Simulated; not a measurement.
# Sn (Fd-3m, 2 atoms in the cell) under uniaxial strain along [110], part 2 of 2

Wanted: the shifts of the zone-centre modes of Sn (Fd-3m, 2 atoms in the cell) with strain.

DFT r2SCAN, scalar-relativistic, plane waves, PAW; PAW set soft_1.

So far, highest optical mode at the zone centre (no LO-TO term) (cm⁻¹): step 4 (zone-centre response at rest) 191.

The database entry behind the starting cell differs from later determinations by our own check (about 0.3 % short, nanocrystals), so it need not match the best structure at ambient conditions.

## (5) Relaxation of a member: uniaxial strain of -2 % along [110]

The cell takes a uniaxial strain of -2 % along [110]. The strained length and the angles are held, while the rest of the cell and the atoms relax.

File input.yaml:

```yaml
crystal:
  lattice:
    - [-0.033458012, 3.2517132428, 3.2985227718]
    - [3.2517132428, -0.033458012, 3.2985227718]
    - [3.2182552307, 3.2182552307, 0.0]
  atoms:
    - { symbol: Sn, position: [0.499169605, 0.499169605, 0.5007698038] }
    - { symbol: Sn, position: [0.750830395, 0.750830395, 0.7492301962] }
  conventional_axes: [[0, 0, 1], [1, -1, 0], [1, 1, -1]]
kpoints:
  mp_grid: { grid: [12, 12, 12], shift: [0.5, 0.5, 0.5] }
hamiltonian:
  xc: r2scan
  pseudopotentials: { kind: paw, paw: { folder: soft_1 } }
scf:
  occupations: { method: gaussian, width: 0.015 }
output:
  forces: true
  stress: true
  eigenvalues: true
relax:
  adjacent_minimum: "off"
  f_tol: 0.001
  max_steps: 60
  cell: { stress_tol: 0.01, fix: [a, angles] }
```

Launch:

```console
> dft run input.yaml --threads 4 --pin off --max-ram 10240MiB --backend cpu --events-out ev --progress --plain --runs-dir out
```

Numbers of over 12 decimals in the logs are rounded to 6 here.

What it wrote:

```text
[...]
Crystal: 2 atoms, lattice volume = 69.747 Å³
Basis set: ecut = 500 eV, 1793 PW (Γ), exchange–correlation on 144×144×144 points (64 copies of the dense FFT grid, shifted against one another)
Bands: 18, of which v1, the nominal top of the filled ones, is band 14 counted from 1 (13 counted from 0)
Symmetry: 4 space group operations
[...]
k-points: 468 of 1728
[...]
k-point 467: bands = [... 10 lower, -1.6979, 1.0232, 5.6139, 6.1240, 8.1081, 10.7448, 11.0090, 13.6681]
--- Relaxed structure (5 steps of the walk, 4 accepted, 1 SCFs on fresh bases) ---
[...]
cell:  # Å, volume = 70.0753 Å³
    - [-0.033925, 3.252181, 3.313090]
    - [3.252181, -0.033925, 3.313090]
    - [3.218255, 3.218255, 2.154374544475999e-13]
  atoms:
    - { symbol: Sn, position: [0.498381, 0.498381, 0.501569] }
    - { symbol: Sn, position: [0.751619, 0.751619, 0.748431] }
[key lines of the parts left out:]
SCF converged after 5 iterations
Free energy (F): -12077.404295 eV
Fermi energy:    7.469392 eV
P = ⅓ Tr σ = 0.4723 GPa (4.723 kbar)
```

It took 77 s on 4 threads of AMD EPYC 7B13 (Zen 3), shared host; peak memory 1.1 GiB; 5 min of CPU time.

Step by step:

| step | energy less that of the first step (eV) | largest force component (eV/Å) | pressure (GPa) | volume (Å³) |
| --- | --- | --- | --- | --- |
| 1 | 0.0000 | 0.0867 | 0.70 | 69.75 |
| 2 | 0.0007 | 0.1501 | 0.35 | 70.25 |
| 3 | -0.0007 | 0.0052 | 0.55 | 69.96 |
| 4 | -0.0008 | 0.0006 | 0.46 | 70.09 |
| 5 | -0.0008 | 0.0001 | 0.47 | 70.08 |
| 6* | -0.0008 | 0.0001 | 0.47 | 70.08 |

Relaxation steps marked * repeat the geometry before them on a plane-wave basis chosen anew for their cell, so energy and pressure can jump there. Relaxation step 2 was tried and not accepted.

The run keeps the 4 symmetry operations that it works with, so distortions that break them were not tested.

| cell as run | before | after | change |
| --- | --- | --- | --- |
| a (Å) | 4.632 | 4.643 | +0.2 % |
| b (Å) | 4.632 | 4.643 | +0.2 % |
| c (Å) | 4.551 | 4.551 | -0.0 % |
| α (°) | 60.57 | 60.65 | +0.1 % |
| β (°) | 60.57 | 60.65 | +0.1 % |
| γ (°) | 60.20 | 60.07 | -0.2 % |
| volume (Å³/atom) | 34.87 | 35.04 | +0.5 % |

Final coordinates:

```xyz
2
Lattice="-0.0339 3.2522 3.3131 3.2522 -0.0339 3.3131 3.2183 3.2183 0.0000" Properties=species:S:1:pos:R:3 pbc="T T T"
Sn    3.2181    3.2181    3.3024
Sn    4.8275    4.8275    4.9804
```

Numbers from this step:

```yaml
pressure: 0.4723 GPa
volume_per_atom: 35.04 Å³
gap_on_the_k_mesh: 0.06392 eV
```

The largest force component left is 0.14 meV/Å.

## (6) Modes of this member: uniaxial strain of -2 % along [110]

The zone-centre modes follow for uniaxial strain of -2 % along [110].

input.yaml, the sections that differ from step 5:

```yaml
crystal:
  lattice:
    - [-0.033925279, 3.2521805098, 3.3130897563]
    - [3.2521805098, -0.033925279, 3.3130897563]
    - [3.2182552307, 3.2182552307, 0.0]
  atoms:
    - { symbol: Sn, position: [0.4983808571, 0.4983808571, 0.5015694065] }
    - { symbol: Sn, position: [0.7516191429, 0.7516191429, 0.7484305935] }
output:
  eigenvalues: true
phonons:
  method: dfpt
# kpoints, hamiltonian, scf: as in step 5
# relax: removed
```

What it wrote:

```text
[...]
Crystal: 2 atoms, lattice volume = 70.075 Å³
Basis set: ecut = 500 eV, 1801 PW (Γ), exchange–correlation on 180×180×180 points (125 copies of the dense FFT grid, shifted against one another)
Bands: 18, of which v1, the nominal top of the filled ones, is band 14 counted from 1 (13 counted from 0)
Symmetry: 4 space group operations
k-points: 864 of 1728 (irreducible under 1 space group operation, time reversal used)
[...]
SCF iter   9: F=-12077.404295 eV  HF=-12077.404295 eV  |F-HF|=1.46e-11  |Δ(HF+E_count)|=  2.20e-10  Δρ=5.42e-8  dr2=1.41e-12  dr2_τ=6.24e-14  ethr=1.00e-12  ⟨swp⟩=7.3  Hψ=74006  notcnv=0
SCF 1 converged in 9 iterations: F = -12077.404295 eV  dr2 = 1.41e-12
[...]
DFPT response loops at Γ: preconditioner auto → Kerker (q_TF=auto, 2.341 Å⁻¹) (partly filled bands, converged f_vac=0.097); β = 1.00, the filter's whole step (`scf.mixing.beta` (0.50) is not read by the response loops under this deck's `scf.mixing.preconditioner`; to damp them name `kerker` or `kerker_dos`, under which they read `scf.mixing.beta`, and type it under 1.00, their step now; both keys bind the ground state too); Broyden in place of MSR1
SCF converged after 9 iterations
Free energy (F): -12077.404295 eV
[...]
Internal energy: -12077.404295 eV  (E = F + TS)
E sigma→0 (E₀):  -12077.404295 eV
Entropy (-TS):   -0.000000 eV (-0.000 meV/atom)
Fermi energy:    7.469392 eV
[...]
--- Band table (eV; the first three rows and the last of 864) ---
  k-point 0: bands = [... 10 lower, -3.4398, 6.5811, 7.4223, 7.4374, 7.8136, 9.6783, 9.8050, 9.8699]
  k-point 1: bands = [... 10 lower, -3.3443, 5.6955, 7.0272, 7.3578, 8.1945, 9.7817, 9.9092, 10.5248]
  k-point 2: bands = [... 10 lower, -3.1119, 4.4145, 6.6637, 7.0859, 8.1820, 10.1533, 10.3642, 11.4164]
  k-point 863: bands = [... 10 lower, -1.8188, 0.9996, 6.1086, 6.2872, 7.8793, 10.8658, 10.9579, 13.5932]
--- Phonons (Γ-DFPT): 2 representative perturbations + reference, on 864 of 1728 k-points (Σ response iterations 16) ---
  k mesh reduced under 1 symmetry operation, with k and −k counted as one. Each operation leaves every solved perturbation unchanged. A smaller set is not considered because the functional reads the kinetic-energy density
  ASR residual: 1.222e-4 → 0.000e0 eV/Å²; symmetrization residual: 9.194e-8 eV/Å²
  ASR residual per site (eV/Å²): 1.22e-4 1.22e-4
  Γ frequencies (cm⁻¹): 0.00 0.00 0.00 191.62 193.99 194.48
[...]
```

Elapsed: 3.8 min, on 4 threads; peak memory 4.5 GiB; 15 min of CPU time.

This step gave:

```
sum-rule residual before enforcement                    : 1.22e-4 eV/Å²
highest optical mode at the zone centre (no LO-TO term) : 194.5 cm⁻¹
lowest optical zone-centre mode                         : 191.6 cm⁻¹
```

Patterns of degenerate modes are one choice out of their space. Modes at Γ:

| mode | frequency (cm⁻¹) |
| --- | --- |
| 1 | 0.0 |
| 2 | 0.0 |
| 3 | 0.0 |
| 4 | 191.6 |
| 5 | 194.0 |
| 6 | 194.5 |

The lowest optical mode is real, 192 cm⁻¹, and the highest lies at 194.5 cm⁻¹.

## (7) Relaxation of a member: uniaxial strain of +3 % along [110]

The cell takes a uniaxial strain of +3 % along [110]. The strained length and the angles are held, while the rest of the cell and the atoms relax.

input.yaml, the sections that differ from step 6:

```yaml
crystal:
  lattice:
    - [0.0496255322, 3.332826394, 3.253759231]
    - [3.332826394, 0.0496255322, 3.253759231]
    - [3.3824519262, 3.3824519262, 0.0]
  atoms:
    - { symbol: Sn, position: [0.5015090753, 0.5015090753, 0.4984076348] }
    - { symbol: Sn, position: [0.7484909247, 0.7484909247, 0.7515923652] }
  conventional_axes: [[0, 0, 1], [1, -1, 0], [1, 1, -1]]
output:
  forces: true
  stress: true
  eigenvalues: true
relax:
  adjacent_minimum: "off"
  f_tol: 0.001
  max_steps: 60
  cell: { stress_tol: 0.01, fix: [a, angles] }
# kpoints, hamiltonian, scf: as in step 6
# phonons: removed
```

What it wrote:

```text
[...]
Crystal: 2 atoms, lattice volume = 72.268 Å³
Basis set: ecut = 500 eV, 1847 PW (Γ), exchange–correlation on 144×144×144 points (64 copies of the dense FFT grid, shifted against one another)
Bands: 18, of which v1, the nominal top of the filled ones, is band 14 counted from 1 (13 counted from 0)
Symmetry: 4 space group operations
[...]
k-points: 468 of 1728
[...]
k-point 467: bands = [... 10 lower, -1.9858, 0.7699, 5.4023, 5.9970, 7.9529, 10.4652, 10.7859, 13.4291]
--- Relaxed structure (5 steps of the walk, 4 accepted, 1 SCFs on fresh bases) ---
[...]
cell:  # Å, volume = 71.9205 Å³
    - [0.049777, 3.332675, 3.238424]
    - [3.332675, 0.049777, 3.238424]
    - [3.3824519262, 3.3824519262, 0.0]
  atoms:
    - { symbol: Sn, position: [0.502274, 0.502274, 0.497644] }
    - { symbol: Sn, position: [0.747726, 0.747726, 0.752356] }
[key lines of the parts left out:]
SCF converged after 5 iterations
Free energy (F): -12077.397637 eV
Fermi energy:    7.228032 eV
P = ⅓ Tr σ = -0.6321 GPa (-6.321 kbar)
```

Run time: 79 s. Hardware: 4 threads; peak memory 1.2 GiB; 5.1 min of CPU time.

The steps of the relaxation:

| step | energy less that of the first step (eV) | largest force component (eV/Å) | pressure (GPa) | volume (Å³) |
| --- | --- | --- | --- | --- |
| 1 | 0.0000 | 0.0695 | -0.81 | 72.27 |
| 2 | 0.0003 | 0.1101 | -0.56 | 71.77 |
| 3 | -0.0006 | 0.0032 | -0.71 | 72.06 |
| 4 | -0.0006 | 0.0026 | -0.64 | 71.94 |
| 5 | -0.0006 | 0.0004 | -0.63 | 71.92 |
| 6* | -0.0006 | 0.0004 | -0.63 | 71.92 |

Relaxation steps marked * repeat the geometry before them on a plane-wave basis chosen anew for their cell, so energy and pressure can jump there. Relaxation step 2 was tried and not accepted.

The run keeps the 4 symmetry operations that it works with, so distortions that break them were not tested.

| cell as run | before | after | change |
| --- | --- | --- | --- |
| a (Å) | 4.658 | 4.647 | -0.2 % |
| b (Å) | 4.658 | 4.647 | -0.2 % |
| c (Å) | 4.784 | 4.784 | +0.0 % |
| α (°) | 59.10 | 59.02 | -0.1 % |
| β (°) | 59.10 | 59.02 | -0.1 % |
| γ (°) | 59.79 | 59.94 | +0.2 % |
| volume (Å³/atom) | 36.13 | 35.96 | -0.5 % |

Final coordinates:

```xyz
2
Lattice="0.0498 3.3327 3.2384 3.3327 0.0498 3.2384 3.3825 3.3825 0.0000" Properties=species:S:1:pos:R:3 pbc="T T T"
Sn    3.3822    3.3822    3.2532
Sn    5.0740    5.0740    4.8429
```

This step gave:

- pressure: -0.6321 GPa
- volume per atom: 35.96 Å³
- gap on the k-mesh: 0.08321 eV

The largest force component left is 0.37 meV/Å.

## (8) Zone-centre modes of the member: uniaxial strain of +3 % along [110]

The zone-centre modes follow for uniaxial strain of +3 % along [110].

input.yaml, the sections that differ from step 7:

```yaml
crystal:
  lattice:
    - [0.0497769896, 3.3326749366, 3.2384238513]
    - [3.3326749366, 0.0497769896, 3.2384238513]
    - [3.3824519262, 3.3824519262, 0.0]
  atoms:
    - { symbol: Sn, position: [0.502274282, 0.502274282, 0.4976443572] }
    - { symbol: Sn, position: [0.747725718, 0.747725718, 0.7523556428] }
output:
  eigenvalues: true
phonons:
  method: dfpt
# kpoints, hamiltonian, scf: as in step 7
# relax: removed
```

What it wrote:

```text
[...]
Crystal: 2 atoms, lattice volume = 71.921 Å³
Basis set: ecut = 500 eV, 1839 PW (Γ), exchange–correlation on 180×180×180 points (125 copies of the dense FFT grid, shifted against one another)
Bands: 18, of which v1, the nominal top of the filled ones, is band 14 counted from 1 (13 counted from 0)
Symmetry: 4 space group operations
k-points: 864 of 1728 (irreducible under 1 space group operation, time reversal used)
[...]
k-point 1: bands = [... 10 lower, -3.5026, 5.1461, 6.8372, 7.1081, 7.9136, 9.6740, 9.6939, 9.8005]
  k-point 2: bands = [... 10 lower, -3.2894, 3.9496, 6.4543, 6.8288, 8.0199, 9.9961, 10.1485, 10.7291]
  k-point 863: bands = [... 10 lower, -1.9282, 0.7977, 5.6369, 5.9956, 7.2705, 10.3902, 10.6181, 13.1551]
[...]
ASR residual: 1.169e-4 → 0.000e0 eV/Å²; symmetrization residual: 6.673e-8 eV/Å²
  ASR residual per site (eV/Å²): 1.17e-4 1.17e-4
  Γ frequencies (cm⁻¹): 0.00 0.00 0.00 185.12 186.52 189.61
[...]
[key lines of the parts left out:]
SCF converged after 9 iterations
Free energy (F): -12077.397637 eV
Fermi energy:    7.228033 eV
```

It took 4.1 min on 4 threads; peak memory 4.6 GiB; 16 min of CPU time.

This step gave:

```
sum-rule residual before enforcement                    : 1.17e-4 eV/Å²
highest optical mode at the zone centre (no LO-TO term) : 189.6 cm⁻¹
lowest optical zone-centre mode                         : 185.1 cm⁻¹
```

Patterns of degenerate modes are one choice out of their space. Modes at Γ:

| mode | frequency (cm⁻¹) |
| --- | --- |
| 1 | 0.0 |
| 2 | 0.0 |
| 3 | 0.0 |
| 4 | 185.1 |
| 5 | 186.5 |
| 6 | 189.6 |

The lowest optical mode is real, 185 cm⁻¹, and the highest lies at 189.6 cm⁻¹.

## (9) All members side by side

The members are set side by side, also those not shown above.

Stress is positive in compression; energies are extrapolated to zero smearing, and E0 is that at rest; members with a gap under 0.05 eV are left out; the edges not held and the atoms are relaxed in each cell; all runs use 12×12×12 k points and Gaussian smearing of 0.015 eV. State of the crystal along the series:

| strain (%) | stress along the axis (GPa) | free strain along [-110] (%) | free strain along [001] (%) | E - E0 (meV/atom) |
| --- | --- | --- | --- | --- |
| -2 | 1.412 | 0.06614 | 0.8878 | 3.076 |
| -1 | 0.6855 | 0.03768 | 0.4442 | 0.7459 |
| 0 | -0.007054 | 0 | 0 | 0 |
| 1 | -0.6681 | -0.0194 | -0.4491 | 0.7507 |
| 2 | -1.296 | -0.02232 | -0.9189 | 2.913 |
| 3 | -1.895 | -0.03155 | -1.386 | 6.405 |

Optical modes are counted from below at rest and tracked from member to member by their patterns, and modes that stay within 0.3 cm⁻¹ of each other stand once; labels, where given, are those at rest; members with a gap under 0.05 eV are left out; the edges not held and the atoms are relaxed in each cell; all runs use 12×12×12 k points and Gaussian smearing of 0.015 eV. Optical modes along the series:

| strain (%) | optical mode 1 single part (cm⁻¹) | optical mode 2 single part (cm⁻¹) | optical mode 3 single part (cm⁻¹) |
| --- | --- | --- | --- |
| -2 | 194 | 194.5 | 191.6 |
| -1 | 192.6 | 193 | 191.4 |
| 0 | 191.1 | 191.4 | 191.1 |
| 1 | 189.6 | 189.6 | 190.7 |
| 2 | 187.5 | 188.1 | 190.1 |
| 3 | 185.1 | 186.5 | 189.6 |

Value and slope at zero strain of a cubic (a lower polynomial where under five rows exist) through the rows within 2 % of rest. Slopes at rest:

| mode | frequency (cm⁻¹) | shift per percent of strain (cm⁻¹) | shift per GPa of compressive stress (cm⁻¹) |
| --- | --- | --- | --- |
| optical mode 1 single part | 191.1 | -1.47 | 2.18 |
| optical mode 2 single part | 191.3 | -1.7 | 2.51 |
| optical mode 3 single part | 191.1 | -0.38 | 0.56 |

## (10) Outcome

| Property | Result |
| --- | --- |
| members | 6 |
| highest optical mode at the zone centre (no LO-TO term), at rest | 191.4 cm⁻¹ |
| Young’s modulus along [110] | 67.7 GPa |
| optical mode 1 single part, shift per percent | -1.47 cm⁻¹ |
| optical mode 2 single part, shift per percent | -1.70 cm⁻¹ |
| optical mode 3 single part, shift per percent | -0.38 cm⁻¹ |

**Reading.** The stress changes by 0.68 GPa for each percent, a Young’s modulus of 68 GPa along [110]. For each percent the free edges respond with -0.03 % along [-110] and -0.44 % along [001]. The strain lowers the symmetry: the level at 191.1 cm⁻¹ splits, into 185.1, 186.5 and 189.6 cm⁻¹ at +3 %. The fastest shift in the table of slopes is -1.7 cm⁻¹ for each percent (optical mode 2 single part), or 2.5 cm⁻¹ for each GPa of compressive stress. For small strain, the measured shift of a line that Raman or infrared light can see, divided by its slope, estimates the stress, if the state of stress is of this kind. At strain (%) -4, -3 and 4 the gap on the mesh is under 0.05 eV, where mesh and smearing no longer suit, so these members are left out. These are harmonic frequencies at zero temperature: anharmonic shifts, linewidths and thermal expansion are left out. Spin-orbit coupling is left out, which can matter for the heavy elements here. The PAW files were made for PBE; the program adapts parts of them to the functional of the run, but their partial waves stay those of PBE, an approximation that was not tested in this session. Only the zone centre was solved, so an instability at another wavevector cannot show here. The k mesh is shifted off Γ, so the gap on the mesh misses a band edge that lies there. The shift also lowers the symmetry that the program can use, which splits degenerate modes slightly; labels are left out.

[Logs are printed without paths, hosts, clocks, repeated set-up lines and the standing remarks that a program may print on its own settings, such as how far it seeks lower states.]

[Hosts, paths, dates, database ids (printed as entryN), source tags and the programs' standing remarks are cut or masked in the printed files.]
